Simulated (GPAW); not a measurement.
**CsBr: optical spectrum from first principles**

Wanted: where CsBr starts to absorb, how strongly, and its refractive index. The cell comes from an older database entry, whose edges can differ from later determinations, mostly by under a per cent.

Calculated with GPAW 26.7.0; DFT, PBE, plane-wave PAW (GPAW data sets), scalar-relativistic, RPA, optical limit.

The database entry behind the starting cell differs from later determinations by our own check (0.1 to 0.3 % short, probably kX units), so it need not match the best structure at ambient conditions.

### Step 1. The starting structure

It takes space group Pm-3m (No. 221, cubic). The conventional cell has a = 4.286 Å, b = 4.286 Å, c = 4.286 Å, α = 90.00°, β = 90.00°, γ = 90.00°. Nearest to Cs lie 8 Br at 3.71 Å. Nearest to Br lie 8 Cs at 3.71 Å. Farther neighbours and most contacts between anions are not listed.

### Step 2. Ground state

First the ground state: is it a metal or has it a gap?

This step: DFT, PBE, plane-wave PAW (GPAW data sets), scalar-relativistic, ground state (GPAW 26.7.0).

The input, gs.py:

```python
from ase import Atoms
from ase.dft.bandgap import bandgap
from gpaw import GPAW, PW, FermiDirac

atoms = Atoms(['Cs', 'Br'],
              cell=[[4.286000000000, 0.000000000000, 0.000000000000],
                    [0.000000000000, 4.286000000000, 0.000000000000],
                    [0.000000000000, 0.000000000000, 4.286000000000]],
              scaled_positions=[[0.000000000000, 0.000000000000, 0.000000000000],
                                [0.500000000000, 0.500000000000, 0.500000000000]],
              pbc=[True, True, True])
atoms.calc = GPAW(mode=PW(500), xc='PBE', kpts={'size': (5, 5, 5), 'gamma': True},
                  occupations=FermiDirac(0.05), maxiter=150, txt='gs.txt')
print('energy (eV)', atoms.get_potential_energy())
print('Fermi level (eV)', atoms.calc.get_fermi_level())
print('valence electrons', atoms.calc.get_number_of_electrons())
print('gap (eV)', bandgap(atoms.calc, output=None)[0])
print('direct gap (eV)', bandgap(atoms.calc, direct=True, output=None)[0])
atoms.calc.write('gs.gpw')
```

The run is started by

```sh
> OMP_NUM_THREADS=1 python gs.py
```

Numbers of over 12 decimals in the logs are rounded to 6 here.

What it wrote:

```text
__  _  _
 | _ |_)|_||  |
 |__||  | ||/\| - 26.7.0

Versions:
  Python: 3.12.14
  ASE:    3.29.0
  Numpy:  2.5.5
  Scipy:  1.18.1
  Libxc:  7.0.0

Input parameters:
  mode=PW(ecut=500.0),
  kpts=MonkhorstPack(size=(5, 5, 5), gamma=True),
  maxiter=150,
  occupations=Occupations(name='fermi-dirac', width=0.05, fixmagmom=False),
  xc=XC(name='PBE')

Diagonalizing LCAO Hamiltonian
Converting LCAO to pw mode
    .----------.
   /|          |
  / |          |
 *  |          |
 |  |   Br     |
 |  .----------.
 | /          /
 |/          /
 Cs---------*

Atoms  # Å, Bohr magnetons
|   | symbol |        x |        y |        z |    initial magnetic moments |
| 0 |     Cs | 0.000000 | 0.000000 | 0.000000 | ( 0.0000,  0.0000,  0.0000) |
| 1 |     Br | 2.143000 | 2.143000 | 2.143000 | ( 0.0000,  0.0000,  0.0000) |

Unit cell  # Å
| periodic |        x |        y |        z |  lengths |    angles |
|      yes | 4.286000 | 0.000000 | 0.000000 | 4.286000 | 90.000000 |
|      yes | 0.000000 | 4.286000 | 0.000000 | 4.286000 | 90.000000 |
|      yes | 0.000000 | 0.000000 | 4.286000 | 4.286000 | 90.000000 |

Number of symmetries: 48
Symmetry operations  # r_c * U_cc + t_c -> r_c
|    | kind |            matrix            |
|  0 |  E   |  1, 0, 0,  0, 1, 0,  0, 0, 1 |
|  1 |  σ   |  1, 0, 0,  0, 1, 0,  0, 0,-1 |
|  2 |  σ   |  1, 0, 0,  0, 0, 1,  0, 1, 0 |
|  3 |  C4  |  1, 0, 0,  0, 0, 1,  0,-1, 0 |
|  4 |  C4  |  1, 0, 0,  0, 0,-1,  0, 1, 0 |
|  5 |  σ   |  1, 0, 0,  0, 0,-1,  0,-1, 0 |
|  6 |  σ   |  1, 0, 0,  0,-1, 0,  0, 0, 1 |
|  7 |  C2  |  1, 0, 0,  0,-1, 0,  0, 0,-1 |
|  8 |  σ   |  0, 1, 0,  1, 0, 0,  0, 0, 1 |
|  9 |  C2  |  0, 1, 0,  1, 0, 0,  0, 0,-1 |
| 10 |  C3  |  0, 1, 0,  0, 0, 1,  1, 0, 0 |
| 11 |  S6  |  0, 1, 0,  0, 0, 1, -1, 0, 0 |
| 12 |  S6  |  0, 1, 0,  0, 0,-1,  1, 0, 0 |
| 13 |  C3  |  0, 1, 0,  0, 0,-1, -1, 0, 0 |
| 14 |  C4  |  0, 1, 0, -1, 0, 0,  0, 0, 1 |
| 15 |  S4  |  0, 1, 0, -1, 0, 0,  0, 0,-1 |
| 16 |  C3  |  0, 0, 1,  1, 0, 0,  0, 1, 0 |
| 17 |  S6  |  0, 0, 1,  1, 0, 0,  0,-1, 0 |
| 18 |  σ   |  0, 0, 1,  0, 1, 0,  1, 0, 0 |
| 19 |  C4  |  0, 0, 1,  0, 1, 0, -1, 0, 0 |
| 20 |  C2  |  0, 0, 1,  0,-1, 0,  1, 0, 0 |
| 21 |  S4  |  0, 0, 1,  0,-1, 0, -1, 0, 0 |
| 22 |  S6  |  0, 0, 1, -1, 0, 0,  0, 1, 0 |
| 23 |  C3  |  0, 0, 1, -1, 0, 0,  0,-1, 0 |
| 24 |  S6  |  0, 0,-1,  1, 0, 0,  0, 1, 0 |
| 25 |  C3  |  0, 0,-1,  1, 0, 0,  0,-1, 0 |
| 26 |  C4  |  0, 0,-1,  0, 1, 0,  1, 0, 0 |
| 27 |  σ   |  0, 0,-1,  0, 1, 0, -1, 0, 0 |
| 28 |  S4  |  0, 0,-1,  0,-1, 0,  1, 0, 0 |
| 29 |  C2  |  0, 0,-1,  0,-1, 0, -1, 0, 0 |
| 30 |  C3  |  0, 0,-1, -1, 0, 0,  0, 1, 0 |
| 31 |  S6  |  0, 0,-1, -1, 0, 0,  0,-1, 0 |
| 32 |  C4  |  0,-1, 0,  1, 0, 0,  0, 0, 1 |
| 33 |  S4  |  0,-1, 0,  1, 0, 0,  0, 0,-1 |
| 34 |  S6  |  0,-1, 0,  0, 0, 1,  1, 0, 0 |
| 35 |  C3  |  0,-1, 0,  0, 0, 1, -1, 0, 0 |
| 36 |  C3  |  0,-1, 0,  0, 0,-1,  1, 0, 0 |
| 37 |  S6  |  0,-1, 0,  0, 0,-1, -1, 0, 0 |
| 38 |  σ   |  0,-1, 0, -1, 0, 0,  0, 0, 1 |
| 39 |  C2  |  0,-1, 0, -1, 0, 0,  0, 0,-1 |
| 40 |  σ   | -1, 0, 0,  0, 1, 0,  0, 0, 1 |
| 41 |  C2  | -1, 0, 0,  0, 1, 0,  0, 0,-1 |
| 42 |  C2  | -1, 0, 0,  0, 0, 1,  0, 1, 0 |
| 43 |  S4  | -1, 0, 0,  0, 0, 1,  0,-1, 0 |
| 44 |  S4  | -1, 0, 0,  0, 0,-1,  0, 1, 0 |
| 45 |  C2  | -1, 0, 0,  0, 0,-1,  0,-1, 0 |
| 46 |  C2  | -1, 0, 0,  0,-1, 0,  0, 0, 1 |
| 47 |  i   | -1, 0, 0,  0,-1, 0,  0, 0,-1 |

BZ-sampling:
  Number of BZ points: 125
  Number of IBZ points: 10

  Monkhorst-Pack size: [5, 5, 5]
  Monkhorst-Pack shift: [0, 0, 0]

K-points  # in reciprocal-cell coordinates
|   |                                coordinates |     weight |
| 0 | (  0.00000000,   0.00000000,   0.00000000) | 0.00800000 |
| 1 | (  0.20000000,   0.00000000,   0.00000000) | 0.04800000 |
| 2 | (  0.20000000,   0.20000000,   0.00000000) | 0.09600000 |
| 3 | (  0.20000000,   0.20000000,   0.20000000) | 0.06400000 |
| 4 | (  0.40000000,   0.00000000,   0.00000000) | 0.04800000 |
| 5 | (  0.40000000,   0.20000000,   0.00000000) | 0.19200000 |
| 6 | (  0.40000000,   0.20000000,   0.20000000) | 0.19200000 |
| 7 | (  0.40000000,   0.40000000,   0.00000000) | 0.09600000 |
| 8 | (  0.40000000,   0.40000000,   0.20000000) | 0.19200000 |
| 9 | (  0.40000000,   0.40000000,   0.40000000) | 0.06400000 |

Plane wave coefficients: 2007
Cutoff: 500.0 eV

Spin-components: 1 (collinear spins)
Bands:           9
Projectors:      10
Spin-degeneracy: 2
Datatype:        complex128

Parallelization:
  kpt:    1
  domain: 1
  band:   1

Density:
  Valence electrons: 16.0
  Components: 1
  Grid points: [24 24 24]
  Charge: 0.0  # |e|

Potential:
  Grid points: [24 24 24]

species:
  Cs:
    name:    Caesium
    id:
    Z:       55.0
    valence: 9
    core:    46
    charge:  0.0  # [|e|]
    compensation charges:
      type: gauss
      rc: 0.33  # [Å]
      lmax: 2
    cutoffs:
      filter: 2.06  # [Å]
      core: 2.51  # [Å]
    projectors
    | kind |    occ | energy [eV] | rcut [Å] |
    |   5s |  2.000 |     -26.706 |    1.164 |
    |   6s |  1.000 |      -2.085 |    1.164 |
    |   5p |  6.000 |     -13.523 |    1.058 |
    |    p |        |      13.688 |    1.058 |
    |    d |        |       0.000 |    1.058 |

    Using partial waves for Cs as LCAO basis

  Br:
    name:    Bromine
    id:
    Z:       35.0
    valence: 7
    core:    28
    charge:  0.0  # [|e|]
    compensation charges:
      type: gauss
      rc: 0.35  # [Å]
      lmax: 2
    cutoffs:
      filter: 1.98  # [Å]
      core: 2.38  # [Å]
    projectors
    | kind |    occ | energy [eV] | rcut [Å] |
    |   4s |  2.000 |     -20.121 |    1.111 |
    |   4p |  5.000 |      -7.861 |    1.111 |
    |    s |        |       7.091 |    1.111 |
    |    p |        |      19.351 |    1.111 |
    |    d |        |       0.000 |    1.111 |

    Using partial waves for Br as LCAO basis

Reference energy: -282702.324215  # eV

eigensolver:
  PPCG
  Converge bands: occupied
  niter=2

density mixing:
  MSR1-Mixer
  Pratt-step length: 0.05
  Maximum mixing coefficient: 0.75
  Old densities: 10
  SVD Regularization: 0.005
  Good broyden scale: 1.0
  Trust region scale: 1.0
  Backstep threshold: 4.0
  History deletion threshold: 6.0
  Fourier metric: weight=20.0, sigma=0.015

occupation numbers:
  Fermi-Dirac:
    width: 0.0500  # eV

poisson solver:
  ecut: 4000.0  # eV

xc functional:
  name: PBE with 2 nearest neighbor stencil

convergence criteria:
- Maximum [total energy] change in last 3 cyles: 0.0005 eV / valence electron
- Maximum integral of absolute [dens]ity change: 0.0001 electrons / valence electron
- Maximum integral of absolute [eigenst]ate change: 4e-08 eV^2 / valence electron
maximum number of iterations: 150

SCF iterations
|iter     |      energy | eigst |  dens |
|iter:   1||   -6.313379 | -1.01 |       |
|iter:   2||   -6.250654 | -2.94 | -1.25 |
|iter:   3||   -5.967131 | -1.63 | -1.28 |
|iter:   4||   -5.963393 | -3.21 | -1.73 |
|iter:   5||   -5.963689c| -4.27 | -2.16 |
|iter:   6||   -5.963824c| -5.08 | -2.75 |
|iter:   7||   -5.963833c| -6.25 | -3.40 |
|iter:   8||   -5.963834c| -7.42c| -3.99 |
|iter:   9||   -5.963834c| -7.95c| -4.98c|

Converged in 9 steps
SCF loop duration: 3.129 s (0.348 s/step)
Energy contributions relative to reference atoms: (reference = -282702.324215)

Energy contributions:
  Kinetic:           8.900259
  Coulomb:          -8.050816
  Zero:             -0.050274
  External:          0.000000
  Xc:               -6.763002
  Entropy:          -0.000000
  Spinorbit:         0.000000
  ----------------------------
  Free energy:      -5.963834
  Extrapolated:     -5.963834

dipole moment: (-24.105569, -24.105569, -24.105569)  # |e|*Ang

Fermi level: 4.165
Eigenvalues  # (at kpt = [0.000, 0.000, 0.000])
| band index |      eig [eV] | occ [0-2] |
|          0 |       -17.481 |     2.000 |
|          1 |       -10.086 |     2.000 |
|          2 |        -4.105 |     2.000 |
|          3 |        -4.105 |     2.000 |
|          4 |        -4.105 |     2.000 |
|          5 |         2.268 |     2.000 |
|          6 |         2.268 |     2.000 |
|          7 |         2.268 |     2.000 |
|          8 |         6.798 |     0.000 |

Gap: 4.530 eV
Transition (v -> c):
  (s=0, k=0, n=7, [0.00, 0.00, 0.00]) -> (s=0, k=0, n=8, [0.00, 0.00, 0.00])
No difference between direct/indirect transitions

--- standard output ---
energy (eV) -5.963834
Fermi level (eV) 4.165117
valence electrons 16.0
gap (eV) 4.529795
direct gap (eV) 4.529795
```

Run time: 4.5 s. Hardware: 1 thread of Arm Neoverse V1, shared host; peak memory 0.14 GiB.

Numbers from this step:

| Property | Result |
| --- | --- |
| energy | -5.964 eV |
| Fermi energy | 4.165 eV |
| gap on the k-mesh | 4.530 eV |
| direct gap on the mesh | 4.530 eV |
| electrons | 16 |

There is a gap, 4.53 eV on this mesh (points off the mesh can give less), so no carriers' term is needed.

### Step 3. Bands for the response

The response needs many more empty bands than the density does.

This step: DFT, PBE, plane-wave PAW (GPAW data sets), scalar-relativistic, bands at fixed density (GPAW 26.7.0).

The input, nscf.py:

```python
from ase.dft.bandgap import bandgap
from gpaw import GPAW, FermiDirac

calc = GPAW('gs.gpw').fixed_density(kpts={'size': (8, 8, 8), 'gamma': True}, nbands=52, convergence={'bands': 46},
                                    occupations=FermiDirac(0.001), txt='nscf.txt')
print('gap (eV)', bandgap(calc, output=None)[0])
print('direct gap (eV)', bandgap(calc, direct=True, output=None)[0])
print('top band over the Fermi level (eV)', min(calc.get_eigenvalues(kpt=k)[45] for k in range(len(calc.get_ibz_k_points()))) - calc.get_fermi_level())
calc.write('full.gpw', mode='all')
```

The run is started by

```sh
> OMP_NUM_THREADS=1 python nscf.py
```

What it wrote:

```text
Diagonalizing LCAO Hamiltonian
Converting LCAO to pw mode
convergence criteria:
- Maximum integral of absolute [eigenst]ate change: 4e-08 eV^2 / valence electron
maximum number of iterations: 150

SCF iterations
|iter     |      energy | eigst |  dens |
|iter:   1||             | +3.85 |       |
|iter:   2||             | +2.57 |       |
|iter:   3||             | +1.54 |       |
|iter:   4||             | +0.34 |       |
|iter:   5||             | -0.77 |       |
|iter:   6||             | -1.71 |       |
|iter:   7||             | -2.53 |       |
|iter:   8||             | -3.32 |       |
|iter:   9||             | -3.99 |       |
|iter:  10||             | -4.69 |       |
|iter:  11||             | -5.35 |       |
|iter:  12||             | -6.04 |       |
|iter:  13||             | -6.68 |       |
|iter:  14||             | -7.21 |       |
|iter:  15||             | -7.73c|       |
SCF steps: 15
  __  _  _
 | _ |_)|_||  |
 |__||  | ||/\| - 26.7.0

Versions:
  Python: 3.12.14
  ASE:    3.29.0
  Numpy:  2.5.5
  Scipy:  1.18.1
  Libxc:  7.0.0

Input parameters:
  mode=PW(ecut=500.0),
  convergence={'bands': 46},
  gpts=array([24, 24, 24]),
  kpts=MonkhorstPack(size=(8, 8, 8), gamma=True),
  maxiter=150,
  nbands=52,
  occupations=Occupations(name='fermi-dirac', width=0.001, fixmagmom=False),
  parallel={},
  xc=XC(name='PBE')

--- standard output ---
gap (eV) 4.529795
direct gap (eV) 4.529795
top band over the Fermi level (eV) 29.518754
```

The job ended after 85 s (1 thread; peak memory 0.22 GiB).

[end of part 1 of 2]

[Machine, clock and banner lines and Python warnings are left out of the logs.]

[Logs are printed without paths, hosts, clocks, repeated set-up lines and the standing remarks that a program may print on its own settings, such as how far it seeks lower states.]

[Hosts, paths, dates, database ids (printed as entryN), source tags and the programs' standing remarks are cut or masked in the printed files.]
